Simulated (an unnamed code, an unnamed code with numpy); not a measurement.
## AlN: gap against imposed strain, fitted and tested on a withheld row

The database entry behind the starting cell differs from later determinations by our own check (inner coordinate u about 0.002 short), so it need not match the best structure at ambient conditions.

System: AlN, 2 Al and 2 N in the cell. From the study “AlN under biaxial strain, [001] free”.

Method: DFT r2SCAN, scalar-relativistic, plane waves, PAW; PAW set soft_1 (unnamed code). Settings shared by all rows: cutoff 600 eV, 6×6×4 k-mesh. Under compression the gap changes by +191 meV for each per cent of compression (line through 5 points, worst residual 24 meV). Under tension the gap changes by -213 meV for each per cent of tension (line through 5 points, worst residual 1 meV). Semilocal functionals usually give gaps that are too small, and light masses that are too light along with them.

In-plane strain imposed, axis [001] free.

Results; the value marked ? is withheld:

| imposed strain | gap (eV) |
| --- | --- |
| -0.02 | ? |
| -0.015 | 5.1945 |
| -0.01 | 5.0873 |
| -0.005 | 4.9800 |
| 0 | 4.8725 |
| 0.005 | 4.7651 |
| 0.01 | 4.6582 |
| 0.015 | 4.5524 |
| 0.02 | 4.4471 |

Q: Fit the rows given and predict the gap at imposed strain = -0.02.

**Law.** While the same band edges bound the gap, it moves smoothly with the deformation; a parabola in x, the imposed strain holds the slope and its change. In symbols, E_g = c0 + c1 x + c2 x², with gap in eV.

**Fit.** Least squares on 8 rows gives c0 = 4.87224, c1 = -21.4125 and c2 = 6.7381.

| imposed strain | computed | fit | computed − fit |
| --- | --- | --- | --- |
| -0.015 | 5.1945 | 5.19494 | -0.00044 |
| -0.01 | 5.0873 | 5.08704 | 0.00026 |
| -0.005 | 4.9800 | 4.97947 | 0.00053 |
| 0 | 4.8725 | 4.87224 | 0.00026 |
| 0.005 | 4.7651 | 4.76535 | -0.00025 |
| 0.01 | 4.6582 | 4.65879 | -0.00059 |
| 0.015 | 4.5524 | 4.55257 | -0.00017 |
| 0.02 | 4.4471 | 4.44669 | 0.00041 |

The slope at x = 0 is -21.4 eV per unit of imposed strain.

**Prediction.** At imposed strain = -0.02 the law predicts 5.30319 eV. The computed value is 5.2430 eV, 0.06019 below the prediction (1.1 % of it). The row lies beyond the fitted rows, so this is an extrapolation. The miss is 150 times the rms residual of the fit, 0.00039.

So the prediction fails: the law follows the fitted rows but not this one.

Wall times in the study that this comes from, which may hold more runs than are used here (unnamed code, r2SCAN, AlN, 4 atoms, k-mesh 6×6×4, cutoff 600 eV), all on 4 threads of Intel Xeon at 2.50GHz (Skylake/Cascade Lake), shared host:

| run | dense mesh | runs | wall time |
| --- | --- | --- | --- |
| SCF | – | 1 | 3 s |
| cell relaxation | – | 2 | 5.4 to 15 s each |
| relaxation of atoms | – | 21 | 6.6 to 15 s each |
| SCF, dense-mesh levels and bands, from a saved state | 18×18×8 | 9 | 11 to 13 s each |
| SCF and states at listed k-points, from a saved state | – | 11 | 3.6 to 12 s each |

Each time is that of one step. Some steps read the files of earlier runs, which need not all be listed here.

[Hosts, paths, dates, database ids (printed as entryN), source tags and the programs' standing remarks are cut or masked in the printed files.]
